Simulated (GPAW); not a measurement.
# Dielectric function and optical constants of CsSnI3, part 2 of 2

Wanted: where CsSnI3 starts to absorb, how strongly, and its refractive index. The cell comes from an older database entry, whose edges can differ from later determinations, mostly by under a per cent.

GPAW 26.7.0; DFT, LDA, plane-wave PAW (GPAW data sets), scalar-relativistic, RPA, optical limit.

So far. Step 2 (Ground state): There is a gap, 0.27 eV on this mesh (points off the mesh can give less), so no carriers' term is needed.

The database entry behind the starting cell lists a temperature of 500 K, so it need not match the best structure at ambient conditions.

**4. Dielectric function, RPA**

Transitions between filled and empty bands, summed over the zone, give the optical response, so mesh, band count and broadening shape it.

The induced potential is part of this response.

This step: DFT, LDA, plane-wave PAW (GPAW data sets), scalar-relativistic, RPA, optical limit (GPAW 26.7.0).

df.py

```python
from gpaw.response.df import DielectricFunction

df = DielectricFunction('full.gpw', frequencies={'type': 'nonlinear', 'domega0': 0.03, 'omega2': 8},
                        ecut=50,
                        eta=0.1,
                        nbands=97,
                        txt='df.txt')
for direction in ['x']:
    df.get_dielectric_function(xc='RPA', direction=direction, filename=f'df_{direction}.csv')
```

Started as:

```sh
OMP_NUM_THREADS=1 python df.py
```

Numbers of over 12 decimals in the logs are rounded to 6 here.

What it wrote:

```text
Using integrator: PointIntegrator
NonLinearFrequencyDescriptor(from 0.000 to 46.201 eV, 455 points)
Nonperiodic BCs:  [False False False]
Using integrator: PointIntegrator
NonLinearFrequencyDescriptor(from 0.000 to 46.201 eV, 455 points)
Nonperiodic BCs:  [False False False]

Calculating chi0 body with:
    Ground state adapter containing:
    Number of spins: 1
    Number of kpoints: 216
    Number of irreducible kpoints: 20
    Number of completely occupied states: 22
    Number of partially occupied states: 22

    Linear response parametrization:
    q_c: [0.0, 0.0, 0.0]
    Number of frequency points: 455
    Planewave cutoff: 50.0
    Number of bands: 97
    Number of planewaves: 179
    Broadening (eta): 0.1

Integrating chi0 body.

Symmetries of q_c:
    Direct symmetries (Uq -> q): 48
    Indirect symmetries (TUq -> q): 0
In total 48 allowed symmetries.

20 groups of equivalent kpoints. 90.740741% reduction.

Integral kind: spectral function

Calculating chi0 optical extensions with:
    Ground state adapter containing:
    Number of spins: 1
    Number of kpoints: 216
    Number of irreducible kpoints: 20
    Number of completely occupied states: 22
    Number of partially occupied states: 22

    Linear response parametrization:
    Number of frequency points: 455
    Planewave cutoff: 50.0
    Number of bands: 97
    Number of planewaves: 179
    Broadening (eta): 0.1
Integrating chi0 head and wings.

Symmetries of q_c:
    Direct symmetries (Uq -> q): 48
    Indirect symmetries (TUq -> q): 0
In total 48 allowed symmetries.

20 groups of equivalent kpoints. 90.740741% reduction.

Integral kind: spectral function wings
```

Run time: 74 s. Hardware: 1 thread of Arm Neoverse V1, shared host; peak memory 0.96 GiB.

Read-outs, printed or worked out from the files:

```
electronic dielectric constant ε∞, mean over x, y and z (by symmetry where fewer were run) : 33.76
```

Some rows of df_x.csv (energy; Re and Im without local fields; Re and Im with them):

```text
0.000000, 35.673187, -0.000000, 33.762275, -0.000000
0.460735, 4.074668, 7.737042, 3.030280, 7.589392
0.943989, 11.638229, 14.891251, 10.974562, 13.779923
1.451455, 8.885358, 12.416000, 8.429255, 11.437306
1.984998, 1.388419, 14.646135, 1.764957, 14.325526
2.546682, -1.670936, 6.564630, -2.249318, 6.664842
3.138794, 1.787039, 4.600078, 1.138368, 4.139090
3.763875, 1.406734, 4.701603, 0.847243, 4.282637
4.424758, 2.047675, 2.328068, 1.163369, 1.908699
5.124608, 3.769332, 3.334016, 2.474984, 2.499218
5.866977, 2.685522, 5.763651, 2.155032, 3.444915
6.655862, 0.212887, 3.501276, 0.418173, 2.590188
7.495775, 0.970177, 3.156369, 0.979143, 2.111579
8.391833, -0.177550, 3.404220, 0.533849, 2.437390
9.349861, -0.652668, 1.792051, -0.326346, 1.663742
10.376517, 0.005746, 1.442850, 0.367044, 1.036350
11.479449, 0.455408, 1.324907, 0.739961, 0.987679
12.667487, 0.520879, 1.722599, 0.487651, 1.217630
13.950874, -0.210908, 1.584002, 0.456188, 0.918814
```

The Im ε, E ∥ x has structure finer than the step of the table below, so its rows give means over 0.5 eV, whole bins alone (the curve runs from 0 to 15.0 eV). Peaks (eV: height): 0.27: 32.6, 0.94: 13.8, 1.52: 13.0, 1.95: 14.8.

Sum at mesh points, not converged in k; values under the direct gap are tails of Lorentzian lines. Im ε, E ∥ x against photon energy; means over each step:

photon energy (eV), Im ε, E ∥ x and a bar:
```
      0.5       11.1 ##############################
      1.0        8.1 #####################
      1.5        9.8 ##########################
      2.0        9.9 ##########################
      2.5        6.8 #################
      3.0        3.9 #########
      3.5        3.7 #########
      4.0        3.0 ######
      4.5        1.9 ###
      5.0        2.1 ####
      5.5        2.7 #####
      6.0        3.4 #######
      6.5        2.9 ######
      7.0        2.1 ####
      7.5        2.0 ###
      8.0        2.3 ####
      8.5        2.4 ####
      9.0        2.2 ####
      9.5        1.4 ##
     10.0        1.2 #
     10.5        1.1 #
     11.0        0.9 
     11.5        1.0 
     12.0        1.1 #
     12.5        1.2 #
     13.0        1.1 #
     13.5        1.0 #
     14.0        0.9 
     14.5        0.8
```

The reflectivity at normal incidence, E ∥ x has structure finer than the step of the table below, so its rows give means over 0.5 eV, whole bins alone (the curve runs from 0 to 15.0 eV). Peaks (eV: height): 0.27: 56.9, 0.94: 42.2, 1.56: 41.8, 2.06: 47.3, 2.51: 44.4, 3.89: 27.9, 9.35: 23.9.

Sum at mesh points, not converged in k. Reflectivity at normal incidence, E ∥ x against photon energy; means over each step:

| photon energy (eV) | reflectivity at normal incidence, E ∥ x (%) |
| --- | --- |
| 0.5 | 36.9 |
| 1.0 | 34.7 |
| 1.5 | 36.5 |
| 2.0 | 39.2 |
| 2.5 | 37.9 |
| 3.0 | 23.8 |
| 3.5 | 22.4 |
| 4.0 | 23.2 |
| 4.5 | 10.7 |
| 5.0 | 11.1 |
| 5.5 | 14.4 |
| 6.0 | 18.9 |
| 6.5 | 19.9 |
| 7.0 | 16.1 |
| 7.5 | 12.5 |
| 8.0 | 14.0 |
| 8.5 | 17.7 |
| 9.0 | 20.6 |
| 9.5 | 20.1 |
| 10.0 | 13.0 |
| 10.5 | 10.6 |
| 11.0 | 8.98 |
| 11.5 | 5.95 |
| 12.0 | 7.30 |
| 12.5 | 8.18 |
| 13.0 | 8.98 |
| 13.5 | 8.66 |
| 14.0 | 8.49 |
| 14.5 | 6.73 |

The Im ε, E ∥ x has structure finer than the step of the table below, so its rows give means over 0.5 eV, whole bins alone (the curve runs from 0 to 15.0 eV). Peaks (eV: height): without local fields 0.27: 33.6, 0.94: 14.9, 1.52: 13.8, 1.95: 15.6; with local fields 0.27: 32.6, 0.94: 13.8, 1.52: 13.0, 1.95: 14.8.

Sum at mesh points, not converged in k; values under the direct gap are tails of Lorentzian lines. The Im ε, E ∥ x by photon energy; means over each step:

| photon energy (eV) | without local fields | with local fields |
| --- | --- | --- |
| 0.5 | 11.4 | 11.1 |
| 1.0 | 8.68 | 8.05 |
| 1.5 | 10.5 | 9.82 |
| 2.0 | 10.4 | 9.89 |
| 2.5 | 7.02 | 6.83 |
| 3.0 | 4.22 | 3.87 |
| 3.5 | 4.07 | 3.75 |
| 4.0 | 3.20 | 2.96 |
| 4.5 | 2.34 | 1.91 |
| 5.0 | 2.74 | 2.13 |
| 5.5 | 3.90 | 2.69 |
| 6.0 | 5.27 | 3.39 |
| 6.5 | 3.98 | 2.89 |
| 7.0 | 2.91 | 2.14 |
| 7.5 | 3.08 | 2.03 |
| 8.0 | 3.52 | 2.28 |
| 8.5 | 3.21 | 2.37 |
| 9.0 | 2.45 | 2.16 |
| 9.5 | 1.69 | 1.38 |
| 10.0 | 1.61 | 1.20 |
| 10.5 | 1.40 | 1.10 |
| 11.0 | 1.08 | 0.918 |
| 11.5 | 1.28 | 0.986 |
| 12.0 | 1.30 | 1.09 |
| 12.5 | 1.59 | 1.18 |
| 13.0 | 1.87 | 1.07 |
| 13.5 | 1.72 | 1.03 |
| 14.0 | 1.49 | 0.914 |
| 14.5 | 1.17 | 0.836 |

The loss function −Im 1/ε at q → 0, E ∥ x has structure finer than the step of the table below, so its rows give means over 0.5 eV, whole bins alone (the curve runs from 0 to 15.0 eV). Peaks (eV: height): 4.20: 0.518, 7.15: 0.508, 10.31: 0.890, 11.03: 0.988, 14.22: 0.968.

Sum at mesh points, not converged in k; values under the direct gap are tails of Lorentzian lines. The loss function −Im 1/ε at q → 0, E ∥ x by energy loss; means over each step:

energy loss (eV), loss function −Im 1/ε at q → 0, E ∥ x and a bar:
```
      0.5      0.057 
      1.0      0.052 
      1.5      0.070 #
      2.0      0.092 #
      2.5      0.150 ###
      3.0      0.248 #######
      3.5      0.252 #######
      4.0      0.362 ###########
      4.5      0.375 ###########
      5.0      0.245 #######
      5.5      0.256 #######
      6.0      0.241 #######
      6.5      0.339 ##########
      7.0      0.446 ##############
      7.5      0.408 #############
      8.0      0.371 ###########
      8.5      0.409 #############
      9.0      0.462 ###############
      9.5      0.730 ########################
     10.0      0.800 ##########################
     10.5      0.818 ###########################
     11.0      0.900 ##############################
     11.5      0.657 #####################
     12.0      0.677 ######################
     12.5      0.649 #####################
     13.0      0.781 ##########################
     13.5      0.804 ###########################
     14.0      0.899 ##############################
     14.5      0.862 #############################
```

From ε follow the optical constants at some laser and lamp lines:

| wavelength (nm) | n | k | R (%) | 1/α |
| --- | --- | --- | --- | --- |
| 1550 | 3.78 | 0.701 | 35.2 | 176 nm |
| 800 | 3.03 | 2.130 | 41.7 | 30 nm |
| 633 | 3.06 | 2.399 | 45.0 | 21 nm |
| 450 | 1.37 | 1.411 | 28.0 | 25 nm |
| 405 | 1.64 | 1.155 | 21.0 | 28 nm |
| 308 | 1.11 | 1.211 | 25.0 | 20 nm |
| 193 | 1.32 | 1.135 | 20.8 | 14 nm |

Below the direct gap, k and the depth come from the tails of the Lorentzian lines, not from transitions.

Rows near the edge hang on the gap, which this functional as a rule makes too small, and phonon-assisted absorption is left out.

**5. Results**

```yaml
electronic_dielectric_constant_eps_infinity_mean_over_x_y_and_z_by_symmetry_where_fewer_were_run_rpa: 33.8
```

**Reading.** At this level (LDA, RPA) CsSnI3 has ε∞ = 33.8 and n = 3.78 at 1550 nm. On the mesh the gap is 0.27 eV and the least direct gap 0.27 eV. Local fields change the static value along x from 35.67 to 33.76 (-5 %). Excitons and phonon-assisted transitions are missing; LDA gaps are as a rule too small, which pulls the onset down and ε∞ up. Spin-orbit coupling is left out although heavy atoms are present. The gap is small and seen on the mesh alone; bands may touch between the points, and no carriers' term was added. The sum runs over mesh points 0.17 Å⁻¹ apart with no interpolation, so peaks are partly noise of the mesh; over so small a direct gap single mesh points weigh heavily, so ε∞, n and their changes from run to run can be far off. Besides steps told in other documents, this task had 1 step that ran out of time; those not told in a step above aren't shown.

[Machine, clock and banner lines and Python warnings are left out of the logs.]

[Logs are printed without paths, hosts, clocks, repeated set-up lines and the standing remarks that a program may print on its own settings, such as how far it seeks lower states.]

[Hosts, paths, dates, database ids (printed as entryN), source tags and the programs' standing remarks are cut or masked in the printed files.]
